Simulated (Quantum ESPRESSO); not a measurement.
# AlP (F-43m): a volume series of phonon spectra, part 4 of 8

Which modes of AlP drive its thermal expansion?

Measurements to reproduce:
- heat capacity C_P per formula unit 42 J/mol/K and bulk modulus 86 GPa near room temperature (given in “High-Throughput Prediction of Finite-Temperature Properties using the Quasi-Harmonic Approximation”, 2016, arXiv:1603.06924)

Quantum ESPRESSO 7.5; DFT PBE, scalar-relativistic, plane waves, GBRV ultrasoft pseudopotentials.

So far. Step 3 (Finding the static equilibrium): After the last step pw.x solved the final cell once more on a basis chosen for it, which moves the energy without moving the atoms. Step 4 (Ground state at this cell): On a basis chosen for the relaxed cell the pressure is 0.004 GPa, small enough for phonons.

The database entry behind the starting cell differs from later determinations by our own check (0.1 to 0.3 % short, probably kX units), so it need not match the best structure at ambient conditions.

## Step 5: Zone-centre response

In a polar crystal the Born charges and ε∞ give the long-range dipole term that a finite supercell misses. They are those of this k-mesh and were not tested on a denser one; where the gap is small they converge slowly, and the LO modes with them.

Contents of ph.in:

```
phonons
 &inputph
    prefix='x',
    outdir='./tmp',
    fildyn='x.dyn',
    tr2_ph=1.0d-18,
    epsil=.true.,
 /
0.000000000 0.000000000 0.000000000
```

Contents of scf.in:

```
 &control
    calculation='scf',
    prefix='x',
    outdir='./tmp',
    pseudo_dir='./pseudo',
    tprnfor=.true.,
    tstress=.true.,
 /
 &system
    ibrav=0,
    nat=2,
    ntyp=2,
    ecutwfc=40.0,
    ecutrho=240.0,
    occupations='fixed',
    nbnd=6,
 /
 &electrons
    conv_thr=1.0d-12,
    mixing_beta=0.7,
    electron_maxstep=100,
 /
ATOMIC_SPECIES
 Al     26.9815  Al.upf
 P      30.9738  P.upf
CELL_PARAMETERS angstrom
     0.000000000    2.752708779    2.752708779
     2.752708779    0.000000000    2.752708779
     2.752708779    2.752708779    0.000000000
ATOMIC_POSITIONS crystal
 Al     0.000000000   0.000000000   0.000000000
 P      0.250000000   0.250000000   0.250000000
K_POINTS automatic
 8 8 8 0 0 0
```

Launch:

```
OMP_NUM_THREADS=1 mpirun -n 8 ph.x -nk 8 -in ph.in > ph.out
```

The program printed:

```text
[banner, memory and clock lines left out]
Program PHONON v.7.5

     ./tmp/x.save/

     IMPORTANT: XC functional enforced from input :
     Exchange-correlation= PBE
                           (   1   4   3   4   0   0   0)
     Any further DFT definition will be discarded
     Please, verify this is what you really want

     G-vector sticks info

     Reading collected, re-writing distributed wavefunctions in ./tmp/

     Number and degeneracy of irreps per q-point
       N         xq(1)         xq(2)         xq(3)   N irreps
       1   0.000000000   0.000000000   0.000000000       2
        3   3

     Calculation of q =    0.0000000   0.0000000   0.0000000

     phonons

     bravais-lattice index     =            0
     lattice parameter (alat)  =       7.3565  a.u.
     unit-cell volume          =     281.5188 (a.u.)^3
     number of atoms/cell      =            2
     number of atomic types    =            2
     kinetic-energy cut-off    =      40.0000  Ry
     charge density cut-off    =     240.0000  Ry
     convergence threshold     =      1.0E-18
     beta                      =       0.7000
     number of iterations used =            4
     Exchange-correlation= PBE
                           (   1   4   3   4   0   0   0)

     celldm(1)=    7.35655  celldm(2)=    0.00000  celldm(3)=    0.00000
     celldm(4)=    0.00000  celldm(5)=    0.00000  celldm(6)=    0.00000

     crystal axes: (cart. coord. in units of alat)
               a(1) = (  0.0000  0.7071  0.7071 )
               a(2) = (  0.7071  0.0000  0.7071 )
               a(3) = (  0.7071  0.7071  0.0000 )

     reciprocal axes: (cart. coord. in units 2 pi/alat)
               b(1) = ( -0.7071  0.7071  0.7071 )
               b(2) = (  0.7071 -0.7071  0.7071 )
               b(3) = (  0.7071  0.7071 -0.7071 )

     Atoms inside the unit cell:

     Cartesian axes

     site n.  atom      mass           positions (alat units)
        1  Al     26.9815   tau(    1) = (    0.00000    0.00000    0.00000  )
        2  P      30.9738   tau(    2) = (    0.35355    0.35355    0.35355  )

     Computing dynamical matrix for
                    q = (   0.0000000   0.0000000   0.0000000 )

     25 Sym.Ops. (with q -> -q+G )

     G cutoff =  329.0029  (  17573 G-vectors)     FFT grid: ( 40, 40, 40)
     G cutoff =  219.3353  (   9577 G-vectors)  smooth grid: ( 30, 30, 30)
     number of k points=    29
                       cart. coord. in units 2pi/alat
        k(    1) = (   0.0000000   0.0000000   0.0000000), wk =   0.0039062
        k(    2) = (   0.0883883   0.0883883  -0.0883883), wk =   0.0312500
        k(    3) = (   0.1767767   0.1767767  -0.1767767), wk =   0.0312500
        k(    4) = (   0.2651650   0.2651650  -0.2651650), wk =   0.0312500
        k(    5) = (  -0.3535534  -0.3535534   0.3535534), wk =   0.0156250
        k(    6) = (   0.1767767   0.0000000   0.0000000), wk =   0.0234375
        k(    7) = (   0.2651650   0.0883883  -0.0883883), wk =   0.0937500
        k(    8) = (   0.3535534   0.1767767  -0.1767767), wk =   0.0937500
        k(    9) = (  -0.2651650  -0.4419417   0.4419417), wk =   0.0937500
        k(   10) = (  -0.1767767  -0.3535534   0.3535534), wk =   0.0937500
        k(   11) = (  -0.0883883  -0.2651650   0.2651650), wk =   0.0937500
        k(   12) = (   0.0000000  -0.1767767   0.1767767), wk =   0.0468750
        k(   13) = (   0.3535534   0.0000000   0.0000000), wk =   0.0234375
        k(   14) = (   0.4419417   0.0883883  -0.0883883), wk =   0.0937500
        k(   15) = (  -0.1767767  -0.5303301   0.5303301), wk =   0.0937500
        k(   16) = (  -0.0883883  -0.4419417   0.4419417), wk =   0.0937500
[...]
k(   22) = (   0.3535534   0.1767767   0.0000000), wk =   0.0937500
        k(   23) = (  -0.2651650  -0.4419417   0.6187184), wk =   0.1875000
        k(   24) = (  -0.1767767  -0.3535534   0.5303301), wk =   0.0937500
        k(   25) = (  -0.1767767  -0.5303301   0.7071068), wk =   0.0937500
        k(   26) = (  -0.0883883  -0.4419417   0.6187184), wk =   0.1875000
        k(   27) = (   0.0000000  -0.3535534   0.5303301), wk =   0.0937500
        k(   28) = (  -0.7071068   0.1767767  -0.0000000), wk =   0.0468750
        k(   29) = (  -0.7071068   0.3535534   0.0000000), wk =   0.0234375

     PseudoPot. # 1 for Al read from file:
     ./pseudo/Al.upf
     Pseudo is Ultrasoft + core correction, Zval =  3.0
     Using radial grid of  893 points,  3 beta functions with:
                l(1) =   0
                l(2) =   1
                l(3) =   2
     Q(r) pseudized with  8 coefficients,  rinner =    0.900   0.900   0.900
                                                       0.900   0.900

     PseudoPot. # 2 for P  read from file:
     ./pseudo/P.upf
     Pseudo is Ultrasoft + core correction, Zval =  5.0
     Using radial grid of  903 points,  6 beta functions with:
                l(1) =   0
                l(2) =   0
                l(3) =   1
                l(4) =   1
                l(5) =   2
                l(6) =   2
     Q(r) pseudized with  8 coefficients,  rinner =    1.300   1.300   1.300
                                                       1.300   1.300

     Mode symmetry, T_d (-43m)  point group:

     Electric field:
     Dielectric constant
     Born effective charges as d Force / d E

     Atomic displacements:
     There are    2 irreducible representations

     Representation     1      3 modes -  To be done

     Representation     2      3 modes -  To be done

     Alpha used in Ewald sum =   2.5000

     Electric Fields Calculation

      thresh= 1.000E-02 alpha_mix =  0.700 |ddv_scf|^2 =  2.819E-07

      thresh= 5.310E-05 alpha_mix =  0.700 |ddv_scf|^2 =  2.648E-08

      thresh= 1.627E-05 alpha_mix =  0.700 |ddv_scf|^2 =  7.925E-10

      thresh= 2.815E-06 alpha_mix =  0.700 |ddv_scf|^2 =  3.646E-12

      thresh= 1.909E-07 alpha_mix =  0.700 |ddv_scf|^2 =  3.082E-14

      thresh= 1.756E-08 alpha_mix =  0.700 |ddv_scf|^2 =  6.004E-16

      thresh= 2.450E-09 alpha_mix =  0.700 |ddv_scf|^2 =  1.578E-18

      thresh= 1.256E-10 alpha_mix =  0.700 |ddv_scf|^2 =  1.221E-19

     End of electric fields calculation

          Dielectric constant in cartesian axis

          (       8.372449395      -0.000000000      -0.000000000 )
          (      -0.000000000       8.372449395      -0.000000000 )
          (      -0.000000000      -0.000000000       8.372449395 )

          Effective charges (d Force / dE) in cartesian axis without acoustic sum rule applied (asr)

           atom    1  Al    Mean Z*:        2.23500
      Ex  (        2.23500       -0.00000       -0.00000 )
      Ey  (        0.00000        2.23500       -0.00000 )
      Ez  (       -0.00000       -0.00000        2.23500 )
           atom    2  P     Mean Z*:       -2.27876
      Ex  (       -2.27876       -0.00000        0.00000 )
      Ey  (       -0.00000       -2.27876       -0.00000 )
      Ez  (        0.00000       -0.00000       -2.27876 )

          Effective charges Sum: Mean:       -0.04376
             -0.04376       -0.00000        0.00000
             -0.00000       -0.04376       -0.00000
              0.00000       -0.00000       -0.04376

          Effective charges (d Force / dE) in cartesian axis with asr applied:
           atom    1  Al    Mean Z*:        2.25688
      E*x (        2.25688        0.00000       -0.00000 )
      E*y (        0.00000        2.25688        0.00000 )
      E*z (       -0.00000        0.00000        2.25688 )
           atom    2  P     Mean Z*:       -2.25688
      E*x (       -2.25688       -0.00000        0.00000 )
      E*y (       -0.00000       -2.25688       -0.00000 )
      E*z (        0.00000       -0.00000       -2.25688 )

     Representation #   1 modes #   1   2   3

     Self-consistent Calculation

      thresh= 1.000E-02 alpha_mix =  0.700 |ddv_scf|^2 =  6.783E-08

      thresh= 2.604E-05 alpha_mix =  0.700 |ddv_scf|^2 =  5.461E-09

      thresh= 7.390E-06 alpha_mix =  0.700 |ddv_scf|^2 =  1.368E-10

      thresh= 1.169E-06 alpha_mix =  0.700 |ddv_scf|^2 =  2.278E-13

      thresh= 4.773E-08 alpha_mix =  0.700 |ddv_scf|^2 =  1.035E-14

      thresh= 1.017E-08 alpha_mix =  0.700 |ddv_scf|^2 =  7.929E-17

      thresh= 8.905E-10 alpha_mix =  0.700 |ddv_scf|^2 =  7.535E-19

     End of self-consistent calculation

     Convergence has been achieved

     Representation #   2 modes #   4   5   6

     Self-consistent Calculation

      thresh= 1.000E-02 alpha_mix =  0.700 |ddv_scf|^2 =  1.224E-08

      thresh= 1.106E-05 alpha_mix =  0.700 |ddv_scf|^2 =  1.037E-09

      thresh= 3.220E-06 alpha_mix =  0.700 |ddv_scf|^2 =  1.333E-11

      thresh= 3.652E-07 alpha_mix =  0.700 |ddv_scf|^2 =  2.554E-13

      thresh= 5.054E-08 alpha_mix =  0.700 |ddv_scf|^2 =  1.063E-14

      thresh= 1.031E-08 alpha_mix =  0.700 |ddv_scf|^2 =  5.583E-17

      thresh= 7.472E-10 alpha_mix =  0.700 |ddv_scf|^2 =  1.602E-18

      thresh= 1.266E-10 alpha_mix =  0.700 |ddv_scf|^2 =  5.351E-20

     End of self-consistent calculation

     Convergence has been achieved

     Number of q in the star =    1
     List of q in the star:
          1   0.000000000   0.000000000   0.000000000

          Dielectric constant in cartesian axis

          (       8.372449395      -0.000000000      -0.000000000 )
          (      -0.000000000       8.372449395      -0.000000000 )
          (      -0.000000000      -0.000000000       8.372449395 )

          Effective charges (d Force / dE) in cartesian axis without acoustic sum rule applied (asr)

           atom    1  Al    Mean Z*:        2.23500
      Ex  (        2.23500       -0.00000       -0.00000 )
      Ey  (        0.00000        2.23500       -0.00000 )
      Ez  (       -0.00000       -0.00000        2.23500 )
           atom    2  P     Mean Z*:       -2.27876
      Ex  (       -2.27876       -0.00000        0.00000 )
      Ey  (       -0.00000       -2.27876       -0.00000 )
      Ez  (        0.00000       -0.00000       -2.27876 )

          Effective charges Sum: Mean:       -0.04376
             -0.04376       -0.00000        0.00000
             -0.00000       -0.04376       -0.00000
              0.00000       -0.00000       -0.04376

          Effective charges (d Force / dE) in cartesian axis with asr applied:
           atom    1  Al    Mean Z*:        2.25688
      E*x (        2.25688        0.00000       -0.00000 )
      E*y (        0.00000        2.25688        0.00000 )
      E*z (       -0.00000        0.00000        2.25688 )
           atom    2  P     Mean Z*:       -2.25688
      E*x (       -2.25688       -0.00000        0.00000 )
      E*y (       -0.00000       -2.25688       -0.00000 )
      E*z (        0.00000       -0.00000       -2.25688 )

     Diagonalizing the dynamical matrix

     q = (    0.000000000   0.000000000   0.000000000 )

 **************************************************************************
     freq (    1) =      -0.108284 [THz] =      -3.611972 [cm-1]
     freq (    2) =      -0.108284 [THz] =      -3.611972 [cm-1]
     freq (    3) =      -0.108284 [THz] =      -3.611972 [cm-1]
     freq (    4) =      12.801218 [THz] =     427.002676 [cm-1]
     freq (    5) =      12.801218 [THz] =     427.002676 [cm-1]
     freq (    6) =      12.801218 [THz] =     427.002676 [cm-1]
 **************************************************************************

     Mode symmetry, T_d (-43m)  point group:

     freq (   1-   3) =         -3.6  [cm-1]   --> T_2  G_15 P_4   I+R
     freq (   4-   6) =        427.0  [cm-1]   --> T_2  G_15 P_4   I+R
```

The job ended after 16 s (8 MPI ranks of Arm Neoverse V2, shared host).

Numbers from this step:

* Γ frequencies: -3.61, -3.61, -3.61, 427, 427, 427 cm⁻¹ (negative: imaginary)
* Γ symmetry: T_2 G_15 P_4 I+R, T_2 G_15 P_4 I+R, T_2 G_15 P_4 I+R, T_2 G_15 P_4 I+R, T_2 G_15 P_4 I+R, T_2 G_15 P_4 I+R

ε∞:

```
8.37 0.00 0.00
0.00 8.37 0.00
0.00 0.00 8.37
```

Born charge (rows field, columns displacement), before the sum rule (e), principal values of the symmetric part by kind of site:

```csv
atom,atoms with these values,low,middle,high,mean
Al1,1,2.23,2.23,2.23,2.23
P2,1,-2.28,-2.28,-2.28,-2.28
```

In full for P2:

```
-2.28  0.00  0.00
 0.00 -2.28  0.00
 0.00  0.00 -2.28
```

The Born charges sum to zero within 0.044 e; the rest is removed before use. Acoustic frequencies in this log differ from zero by the error of the sum rule, which ph.x does not impose.

[end of part 4 of 8]

[Logs are printed without paths, hosts, clocks, repeated set-up lines and the standing remarks that a program may print on its own settings, such as how far it seeks lower states.]

[Hosts, paths, dates, database ids (printed as entryN), source tags and the programs' standing remarks are cut or masked in the printed files.]

[A step with changed settings may run another functional than the one named; its input shows which.]

[Of the runs on displaced cells, only some may be shown.]
